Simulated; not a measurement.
**CaH2S2 (model structure): convergence and level of theory in optics**

Aim: to see which settings the spectrum of CaH2S2 (model structure) depends on, and what each costs. The cell was made here by substitution or stacking, whether or not such a phase is known.

Method: DFT, PBE, plane-wave PAW, default files, scalar-relativistic, independent-particle optical response without local fields.

This is a report of a sequence of runs, with most program output left out.

### Step 1. Starting point

The cell holds 5 atoms: 1 Ca, 2 S and 2 H. Its edges and angles: a = 4.323 Å, b = 4.323 Å, c = 33.654 Å, α = 90.0°, β = 90.0°, γ = 59.2°. All O replaced by S in a single layer of CaH2O2. Vacuum lies along c. The height across the vacuum is the one that the program set for its solve, not the one typed.

### Step 2. Relaxation

The structure was built or cut out here, so it is relaxed before any spectrum is computed.

This step: DFT, PBE, plane-wave PAW, default files, scalar-relativistic, relaxation.

input.yaml

```yaml
crystal:
  lattice:
    - [4.32261163, 0.0, 0.0]
    - [2.21079506, 3.71447931, 0.0]
    - [0.0, 0.0, 20.14121473]
  atoms:
    - { symbol: Ca, position: [0.32933318, 0.33209018, 0.5] }
    - { symbol: S, position: [0.0, 0.0, 0.56762502] }
    - { symbol: S, position: [0.66142336, 0.66142336, 0.43237498] }
    - { symbol: H, position: [0.91172372, 0.08850572, 0.62230956] }
    - { symbol: H, position: [0.57291764, 0.74969964, 0.37769044] }
  periodic: [true, true, false]
kpoints:
  mp_grid: { grid: [7, 7, 1] }
scf:
  occupations: { method: fermi_dirac, width: 0.05 }
hamiltonian:
  xc: pbe
  pseudopotentials: { kind: paw }
output:
  forces: true
  stress: true
relax:
  f_tol: 0.02
  max_steps: 50
  cell: {}
```

The run is started by

```sh
dft run input.yaml --threads 4 --pin off --max-ram 8192MiB --backend cpu --events-out ev --progress --plain --runs-dir out
```

The job ended after 23 s (4 threads of Intel Xeon Platinum 8375C at 2.90GHz (Ice Lake), shared host; peak memory 0.81 GiB).

With the open boundary the program solves in a cell lengthened to 33.7 Å along the normal; volumes below are of that cell.

Relaxation path:

| step | energy less that of the first step (eV) | largest force component (eV/Å) | volume (Å³) |
| --- | --- | --- | --- |
| 1 | 0.0000 | 7.2773 | 540.35 |
| 2 | -1.1260 | 1.8811 | 545.72 |
| 3 | -1.1271 | 1.5268 | 549.80 |
| 4 | -1.2437 | 0.2087 | 547.94 |
| 5 | -1.2489 | 0.1175 | 549.19 |
| 6 | -1.2546 | 0.1333 | 552.83 |
| 7 | -1.2615 | 0.0077 | 564.56 |
| 8 | -1.2618 | 0.0011 | 566.86 |
| 9* | -1.2635 | 0.0013 | 566.86 |

Relaxation steps marked * repeat the geometry before them on a plane-wave basis chosen anew for their cell, so energy and pressure can jump there.

The run keeps the 2 symmetry operations that it works with, so distortions that break them were not tested.

| cell as run | before | after | change |
| --- | --- | --- | --- |
| a (Å) | 4.323 | 4.419 | +2.2 % |
| b (Å) | 4.323 | 4.419 | +2.2 % |
| γ (°) | 59.24 | 59.63 | +0.7 % |

The atoms that moved most (Å, along periodic axes as changes of fractional coordinates times the final cell, across vacuum about the mean position):

| atom | dx | dy | dz | length |
| --- | --- | --- | --- | --- |
| H5 | 0.135 | -0.189 | -0.198 | 0.306 |
| H4 | 0.094 | -0.213 | 0.198 | 0.306 |
| S3 | -0.067 | 0.141 | 0.050 | 0.164 |
| S2 | -0.087 | 0.130 | -0.050 | 0.164 |
| Ca1 | -0.074 | 0.130 | 0.000 | 0.150 |

Final coordinates:

```xyz
5
Lattice="4.4185 -0.0149 0.0000 2.2471 3.8045 0.0000 0.0000 0.0000 33.6539" Properties=species:S:1:pos:R:3
Ca    2.1272    1.3890   10.0706
S    -0.0871    0.1302   11.3831
S     4.3414    2.6480    8.7582
H     4.3209    0.1103   12.7324
H     4.3511    2.6544    7.4088
```

The relaxation ends with a largest force component of 0.0013 eV/Å.

### Step 3. Spectrum

With the density converged, the vertical transitions are summed over the zone.

This step: DFT, PBE, plane-wave PAW, default files, scalar-relativistic, independent-particle optical response without local fields.

input.yaml

```yaml
crystal:
  lattice:
    - [4.4185257886, -0.0148848016, 0.0]
    - [2.2470595394, 3.8045124692, 0.0]
    - [0.0, 0.0, 20.32]
  atoms:
    - { symbol: Ca, position: [0.2951739855, 0.3662493745, 0.5] }
    - { symbol: S, position: [-0.0370401479, 0.0340846297, 0.5645893354] }
    - { symbol: S, position: [0.6273387303, 0.6984635079, 0.4354106646] }
    - { symbol: H, position: [0.9612547189, 0.0327527468, 0.6309929838] }
    - { symbol: H, position: [0.6286706132, 0.7001686411, 0.3690070162] }
kpoints:
  mp_grid: { grid: [7, 7, 1] }
scf:
  occupations: { method: fixed }
hamiltonian:
  xc: pbe
  pseudopotentials: { kind: paw }
output:
  optics:
    e_range: [0, 15]
    de: 0.05
    sigma: 0.1
    nscf_kmesh: { grid: [10, 10, 1] }
    bands: { spectra_wanted_up_to: 15 }
```

The job ended after 29 s (4 threads; peak memory 1.6 GiB; 1.9 min of CPU time).

Read-outs, printed or worked out from the files:

```
static polarisability along x                         : 1.292 Å
onset (0.5 % absorbance, or the direct gap if higher) : 3.854 eV
strongest absorbance peak                             : 7.011 eV
peak absorbance                                       : 12.64 %
least direct gap on the mesh                          : 3.834 eV
bands summed                                          : 76
spectra valid up to                                   : 18.67 eV
program's estimate of the k-sum error in Im epsilon   : 0.11 %
electrons in the f-sum                                : 18.25
```

The absorbance of the free sheet has structure finer than the step of the table below, so its rows give means over 0.5 eV, whole bins alone (the curve runs from 0 to 15 eV). Peaks (eV: height): E ∥ x 5.75: 9.81, 7.00: 12.6, 7.55: 10.7, 8.30: 8.45, 9.45: 9.02, 10.25: 8.33, 13.20: 8.10; E ∥ y 5.70: 9.78, 7.00: 12.7, 7.55: 10.8, 8.30: 8.77, 9.45: 9.07, 10.25: 8.38, 13.20: 8.13.

The absorbance of the free sheet by photon energy; means over each step:

| photon energy (eV) | E ∥ x (%) | E ∥ y (%) |
| --- | --- | --- |
| 3.0 | 0 | 0 |
| 3.5 | 0.00533 | 0.00788 |
| 4.0 | 0.676 | 0.681 |
| 4.5 | 4.07 | 4.10 |
| 5.0 | 6.28 | 6.26 |
| 5.5 | 6.99 | 7.05 |
| 6.0 | 5.99 | 5.84 |
| 6.5 | 7.16 | 7.01 |
| 7.0 | 10.5 | 10.6 |
| 7.5 | 8.85 | 8.88 |
| 8.0 | 7.83 | 8.01 |
| 8.5 | 6.25 | 6.17 |
| 9.0 | 5.96 | 5.99 |
| 9.5 | 8.30 | 8.28 |
| 10.0 | 6.47 | 6.42 |
| 10.5 | 6.41 | 6.42 |
| 11.0 | 5.87 | 5.89 |
| 11.5 | 5.03 | 5.07 |
| 12.0 | 5.40 | 5.43 |
| 12.5 | 5.77 | 5.65 |
| 13.0 | 7.20 | 7.14 |
| 13.5 | 6.48 | 6.51 |
| 14.0 | 5.45 | 5.45 |
| 14.5 | 4.11 | 4.12 |

### Step 4. Biaxial strain, x -2.0 %, y -2.0 %

Deforming the cell changes overlaps and with them gaps and oscillator strengths.

input.yaml, as its differences from that of step 3:

```diff
@@ -2,4 +2,4 @@
   lattice:
-    - [4.4185257886, -0.0148848016, 0.0]
-    - [2.2470595394, 3.8045124692, 0.0]
+    - [4.3301552728, -0.0145871056, 0.0]
+    - [2.2021183486, 3.7284222198, 0.0]
     - [0.0, 0.0, 20.32]
```

The job ended after 28 s (4 threads; peak memory 1.6 GiB).

Numbers from this step:

| Item | Value |
| --- | --- |
| static polarisability along x | 1.323 Å |
| onset (0.5 % absorbance, or the direct gap if higher) | 3.841 eV |
| strongest absorbance peak | 7.184 eV |
| peak absorbance | 12.69 % |
| least direct gap on the mesh | 3.784 eV |
| bands summed | 74 |
| spectra valid up to | 18.76 eV |
| program's estimate of the k-sum error in Im epsilon | 0.1 % |

The atoms keep their fractional positions in the strained cell; they aren't relaxed.

The absorbance of the free sheet, E ∥ x has structure finer than the step of the table below, so its rows give means over 0.5 eV, whole bins alone (the curve runs from 0 to 15 eV). Peaks (eV: height): base run 5.75: 9.81, 7.00: 12.6, 7.55: 10.7, 8.30: 8.45, 9.45: 9.02, 10.25: 8.33, 13.20: 8.10; biaxial strain, x -2.0 %, y -2.0 % 5.80: 9.93, 7.20: 12.6, 7.75: 10.1, 8.20: 10.0, 9.80: 9.74, 10.45: 9.10, 13.35: 8.24.

The runs together, line E ∥ x. Table of absorbance of the free sheet, E ∥ x by photon energy; means over each step:

| photon energy (eV) | base run (%) | biaxial strain, x -2.0 %, y -2.0 % (%) |
| --- | --- | --- |
| 3.0 | 0 | 0 |
| 3.5 | 0.00533 | 0.0149 |
| 4.0 | 0.676 | 0.485 |
| 4.5 | 4.07 | 4.42 |
| 5.0 | 6.28 | 6.15 |
| 5.5 | 6.99 | 6.26 |
| 6.0 | 5.99 | 6.62 |
| 6.5 | 7.16 | 6.16 |
| 7.0 | 10.5 | 10.8 |
| 7.5 | 8.85 | 9.21 |
| 8.0 | 7.83 | 8.89 |
| 8.5 | 6.25 | 8.19 |
| 9.0 | 5.96 | 4.61 |
| 9.5 | 8.30 | 8.27 |
| 10.0 | 6.47 | 7.86 |
| 10.5 | 6.41 | 7.41 |
| 11.0 | 5.87 | 5.93 |
| 11.5 | 5.03 | 5.88 |
| 12.0 | 5.40 | 5.38 |
| 12.5 | 5.77 | 4.83 |
| 13.0 | 7.20 | 7.21 |
| 13.5 | 6.48 | 7.38 |
| 14.0 | 5.45 | 5.51 |
| 14.5 | 4.11 | 4.65 |

The static polarisability goes from 1.29 to 1.32 Å, the least direct gap goes from 3.83 to 3.78 eV, the onset goes from 3.85 to 3.84 eV and the strongest peak goes from 7.01 to 7.18 eV, at about the same cost.

### Step 5. Functional PBEsol

Another local or semilocal functional on the same cell shows how much of the result is the choice of functional.

This step: DFT, PBEsol, plane-wave PAW, default files, scalar-relativistic, independent-particle optical response without local fields.

input.yaml, as its differences from that of step 4:

```diff
@@ -2,4 +2,4 @@
   lattice:
-    - [4.3301552728, -0.0145871056, 0.0]
-    - [2.2021183486, 3.7284222198, 0.0]
+    - [4.4185257886, -0.0148848016, 0.0]
+    - [2.2470595394, 3.8045124692, 0.0]
     - [0.0, 0.0, 20.32]
@@ -16,3 +16,3 @@
 hamiltonian:
-  xc: pbe
+  xc: pbesol
   pseudopotentials: { kind: paw }
```

It took 29 s on 4 threads; peak memory 1.6 GiB.

Read-outs, printed or worked out from the files:

```
static polarisability along x                         : 1.331 Å
onset (0.5 % absorbance, or the direct gap if higher) : 3.847 eV
strongest absorbance peak                             : 7.010 eV
peak absorbance                                       : 12.65 %
least direct gap on the mesh                          : 3.837 eV
bands summed                                          : 76
spectra valid up to                                   : 18.67 eV
electrons in the f-sum                                : 18.27
```

The absorbance of the free sheet, E ∥ x has structure finer than the step of the table below, so its rows give means over 0.5 eV, whole bins alone (the curve runs from 0 to 15 eV). Peaks (eV: height): base run 5.75: 9.81, 7.00: 12.6, 7.55: 10.7, 8.30: 8.45, 9.45: 9.02, 10.25: 8.33, 13.20: 8.10; functional PBEsol 5.70: 9.07, 7.00: 12.6, 7.55: 10.7, 9.15: 8.85, 10.20: 8.31, 11.10: 7.00, 13.10: 8.55.

The runs together, line E ∥ x. Absorbance of the free sheet, E ∥ x against photon energy; means over each step:

| photon energy (eV) | base run (%) | functional PBEsol (%) |
| --- | --- | --- |
| 3.0 | 0 | 0 |
| 3.5 | 0.00533 | 0.00554 |
| 4.0 | 0.676 | 0.769 |
| 4.5 | 4.07 | 4.97 |
| 5.0 | 6.28 | 6.43 |
| 5.5 | 6.99 | 7.51 |
| 6.0 | 5.99 | 5.87 |
| 6.5 | 7.16 | 7.54 |
| 7.0 | 10.5 | 10.4 |
| 7.5 | 8.85 | 8.74 |
| 8.0 | 7.83 | 8.32 |
| 8.5 | 6.25 | 6.01 |
| 9.0 | 5.96 | 6.32 |
| 9.5 | 8.30 | 8.03 |
| 10.0 | 6.47 | 6.63 |
| 10.5 | 6.41 | 5.87 |
| 11.0 | 5.87 | 5.75 |
| 11.5 | 5.03 | 5.12 |
| 12.0 | 5.40 | 5.54 |
| 12.5 | 5.77 | 5.64 |
| 13.0 | 7.20 | 7.38 |
| 13.5 | 6.48 | 6.09 |
| 14.0 | 5.45 | 5.26 |
| 14.5 | 4.11 | 3.91 |

The static polarisability goes from 1.29 to 1.33 Å, the least direct gap hardly moves (3.834 to 3.837 eV), the onset stays at 3.85 eV and the strongest peak stays at 7.01 eV, at about the same cost.

### Step 6. A changed input

In this try the input is made faulty on purpose, to show what that does.

This step: DFT, PBE, plane-wave PAW, default files, scalar-relativistic, independent-particle optical response without local fields.

input.yaml, as its differences from that of step 5:

```diff
@@ -15,4 +15,5 @@
   occupations: { method: fixed }
+  max_iter: 60
 hamiltonian:
-  xc: pbesol
+  xc: pbe
   pseudopotentials: { kind: paw }
@@ -25 +26,2 @@
     bands: { spectra_wanted_up_to: 15 }
+    scheme: lorentzian
```

It took 0.02 s on 4 threads; peak memory 0.031 GiB.

The run ended with an error.

The program's message: “Error: YAML parse error: error: line 27 column 5: unknown variant `lorentzian`, expected one of fermi_dirac, gaussian, methfessel_paxton”

The change that led to it: output.optics.scheme = "lorentzian".

The cure is to go back to the base run's input.

### Step 7. Scissors of 0.5 eV

The gap is opened by hand; the transitions move up and the static response falls.

input.yaml, as its differences from that of step 6:

```diff
@@ -15,3 +15,2 @@
   occupations: { method: fixed }
-  max_iter: 60
 hamiltonian:
@@ -24,4 +23,4 @@
     sigma: 0.1
+    scissors: 0.5
     nscf_kmesh: { grid: [10, 10, 1] }
     bands: { spectra_wanted_up_to: 15 }
-    scheme: lorentzian
```

The job ended after 29 s (4 threads; peak memory 1.6 GiB; 1.9 min of CPU time).

This step gave:

| Quantity | Value |
| --- | --- |
| static polarisability along x | 1.207 Å |
| onset (0.5 % absorbance, or the direct gap if higher) | 4.343 eV |
| strongest absorbance peak | 7.511 eV |
| peak absorbance | 13.42 % |
| least direct gap on the mesh | 4.334 eV |
| bands summed | 72 |
| spectra valid up to | 18.79 eV |
| program's estimate of the k-sum error in Im epsilon | 0.11 % |
| electrons in the f-sum | 18.17 |

The absorbance of the free sheet, E ∥ x has structure finer than the step of the table below, so its rows give means over 0.25 eV, whole bins alone (the curve runs from 0 to 15 eV). Peaks (eV: height): base run 5.750: 9.81, 7.000: 12.6, 7.550: 10.7, 8.300: 8.45, 9.450: 9.02, 10.250: 8.33, 13.200: 8.10; scissors of 0.5 eV 6.250: 10.6, 7.500: 13.4, 8.050: 11.4, 8.800: 8.91, 9.950: 9.45, 10.750: 8.70, 13.700: 8.38.

The runs together, line E ∥ x. Table of absorbance of the free sheet, E ∥ x by photon energy; means over each step:

| photon energy (eV) | base run (%) | scissors of 0.5 eV (%) |
| --- | --- | --- |
| 3.50 | 1.3e-4 | 0 |
| 3.75 | 0.171 | 0 |
| 4.00 | 0.830 | 1.5e-4 |
| 4.25 | 0.848 | 0.193 |
| 4.50 | 4.82 | 0.933 |
| 4.75 | 5.91 | 0.946 |
| 5.00 | 6.30 | 5.32 |
| 5.25 | 6.28 | 6.49 |
| 5.50 | 6.34 | 6.88 |
| 5.75 | 8.74 | 6.83 |
| 6.00 | 5.24 | 6.88 |
| 6.25 | 5.46 | 9.42 |
| 6.50 | 6.46 | 5.65 |
| 6.75 | 10.1 | 5.87 |
| 7.00 | 11.5 | 6.92 |
| 7.25 | 8.32 | 10.8 |
| 7.50 | 9.40 | 12.2 |
| 7.75 | 8.54 | 8.84 |
| 8.00 | 7.43 | 9.96 |
| 8.25 | 8.32 | 9.04 |
| 8.50 | 6.37 | 7.85 |
| 8.75 | 3.70 | 8.78 |
| 9.00 | 5.86 | 6.72 |
| 9.25 | 8.51 | 3.90 |
| 9.50 | 8.66 | 6.16 |
| 9.75 | 6.78 | 8.93 |
| 10.00 | 6.36 | 9.07 |
| 10.25 | 7.41 | 7.10 |
| 10.50 | 6.08 | 6.66 |
| 10.75 | 5.64 | 7.74 |
| 11.00 | 5.83 | 6.35 |
| 11.25 | 5.80 | 5.89 |
| 11.50 | 4.86 | 6.08 |
| 11.75 | 5.53 | 6.04 |
| 12.00 | 5.69 | 5.06 |
| 12.25 | 4.34 | 5.75 |
| 12.50 | 5.93 | 5.92 |
| 12.75 | 6.62 | 4.51 |
| 13.00 | 7.17 | 6.16 |
| 13.25 | 7.77 | 6.86 |
| 13.50 | 6.34 | 7.42 |
| 13.75 | 5.80 | 8.04 |
| 14.00 | 5.38 | 6.56 |
| 14.25 | 4.86 | 6.00 |
| 14.50 | 4.01 | 5.56 |
| 14.75 | 3.86 | 5.02 |

The static polarisability goes from 1.29 to 1.21 Å, the least direct gap goes from 3.83 to 4.33 eV, the onset goes from 3.85 to 4.34 eV and the strongest peak goes from 7.01 to 7.51 eV, at about the same cost.

### Step 8. Settings drawn wide

A setting or two is moved away from the usual value to see whether the spectrum cares.

input.yaml, as its differences from that of step 7:

```diff
@@ -17,3 +17,3 @@
   xc: pbe
-  pseudopotentials: { kind: paw }
+  pseudopotentials: { kind: paw, source: jth }
 output:
@@ -23,3 +23,2 @@
     sigma: 0.1
-    scissors: 0.5
     nscf_kmesh: { grid: [10, 10, 1] }
```

Run time: 88 s. Hardware: 4 threads; peak memory 2.6 GiB.

This step gave:

| Item | Value |
| --- | --- |
| static polarisability along x | 1.290 Å |
| onset (0.5 % absorbance, or the direct gap if higher) | 3.850 eV |
| strongest absorbance peak | 7.011 eV |
| peak absorbance | 12.64 % |
| least direct gap on the mesh | 3.830 eV |
| bands summed | 76 |
| spectra valid up to | 18.68 eV |
| program's estimate of the k-sum error in Im epsilon | 0.12 % |
| electrons in the f-sum | 18.25 |

The absorbance of the free sheet, E ∥ x has structure finer than the step of the table below, so its rows give means over 0.5 eV, whole bins alone (the curve runs from 0 to 15 eV). Peaks (eV: height): base run 5.75: 9.81, 7.00: 12.6, 7.55: 10.7, 8.30: 8.45, 9.45: 9.02, 10.25: 8.33, 13.20: 8.10; settings drawn wide 5.75: 9.79, 7.00: 12.6, 7.55: 10.6, 8.30: 8.42, 9.45: 8.97, 10.25: 8.28, 13.15: 8.09.

The runs together, line E ∥ x. Absorbance of the free sheet, E ∥ x against photon energy; means over each step:

| photon energy (eV) | base run (%) | settings drawn wide (%) |
| --- | --- | --- |
| 3.0 | 0 | 0 |
| 3.5 | 0.00533 | 0.00604 |
| 4.0 | 0.676 | 0.681 |
| 4.5 | 4.07 | 4.06 |
| 5.0 | 6.28 | 6.27 |
| 5.5 | 6.99 | 7.01 |
| 6.0 | 5.99 | 5.97 |
| 6.5 | 7.16 | 7.09 |
| 7.0 | 10.5 | 10.6 |
| 7.5 | 8.85 | 8.83 |
| 8.0 | 7.83 | 7.83 |
| 8.5 | 6.25 | 6.20 |
| 9.0 | 5.96 | 5.91 |
| 9.5 | 8.30 | 8.28 |
| 10.0 | 6.47 | 6.44 |
| 10.5 | 6.41 | 6.39 |
| 11.0 | 5.87 | 5.85 |
| 11.5 | 5.03 | 5.00 |
| 12.0 | 5.40 | 5.40 |
| 12.5 | 5.77 | 5.78 |
| 13.0 | 7.20 | 7.26 |
| 13.5 | 6.48 | 6.46 |
| 14.0 | 5.45 | 5.47 |
| 14.5 | 4.11 | 4.12 |

The static polarisability stays at 1.29 Å, the least direct gap stays at 3.83 eV, the onset stays at 3.85 eV and the strongest peak stays at 7.01 eV, at 3.0 times the base run's time.

### Step 9. Runs side by side

Missteps, static runs and runs along another axis are left out of this table.

Times are for 4 threads of Intel Xeon Platinum 8375C at 2.90GHz (Ice Lake), shared host. Results by setting:

| no. | run | static polarisability along x (Å) | least direct gap on the mesh (eV) | onset (0.5 % absorbance, or the direct gap if higher) (eV) | strongest absorbance peak (eV) | time | memory (GiB) |
| --- | --- | --- | --- | --- | --- | --- | --- |
| 1 | spectrum | 1.292 | 3.834 | 3.854 | 7.011 | 29 s | 1.6 |
| 2 | biaxial strain, x -2.0 %, y -2.0 % | 1.323 | 3.784 | 3.841 | 7.184 | 28 s | 1.6 |
| 3 | functional PBEsol | 1.331 | 3.837 | 3.847 | 7.010 | 29 s | 1.6 |
| 4 | scissors of 0.5 eV | 1.207 | 4.334 | 4.343 | 7.511 | 29 s | 1.6 |
| 5 | settings drawn wide | 1.290 | 3.830 | 3.850 | 7.011 | 88 s | 2.6 |

### Step 10. Results

| Property | Result |
| --- | --- |
| static polarisability along x | 1.29 Å |
| onset (0.5 % absorbance, or the direct gap if higher) | 3.85 eV |
| strongest absorbance peak | 7.01 eV |
| peak absorbance | 12.6 % |

**Reading.** The static polarisability, missteps apart, moves most in “scissors of 0.5 eV” (-7 %), “functional PBEsol” (+3 %) and “biaxial strain, x -2.0 %, y -2.0 %” (+2 %). It changes by under 1 % in “settings drawn wide”. In the base run the highest peak of the absorbance is 12.6 % of normally incident light, at 7.01 eV (E ∥ x, up to 15 eV). Across the runs of step 9 the static polarisability along x runs from 1.21 Å (scissors of 0.5 eV) to 1.33 Å (functional PBEsol), while the wall time spans a factor of 3.2. Excitons and phonon-assisted transitions are missing, and so are local fields; PBE gaps are as a rule too small, which pulls the onset down and the polarisability up. In the base run ε includes the program's bounded estimate of what the bands above those summed add. In the base run the cell is 20.3 Å high, and the in-plane polarisability is (ε − 1) times that height over 4π; a run in another cell uses its own height.

[Logs are printed without paths, hosts, clocks, repeated set-up lines and the standing remarks that a program may print on its own settings, such as how far it seeks lower states.]

[Hosts, paths, dates, database ids (printed as entryN), source tags and the programs' standing remarks are cut or masked in the printed files.]
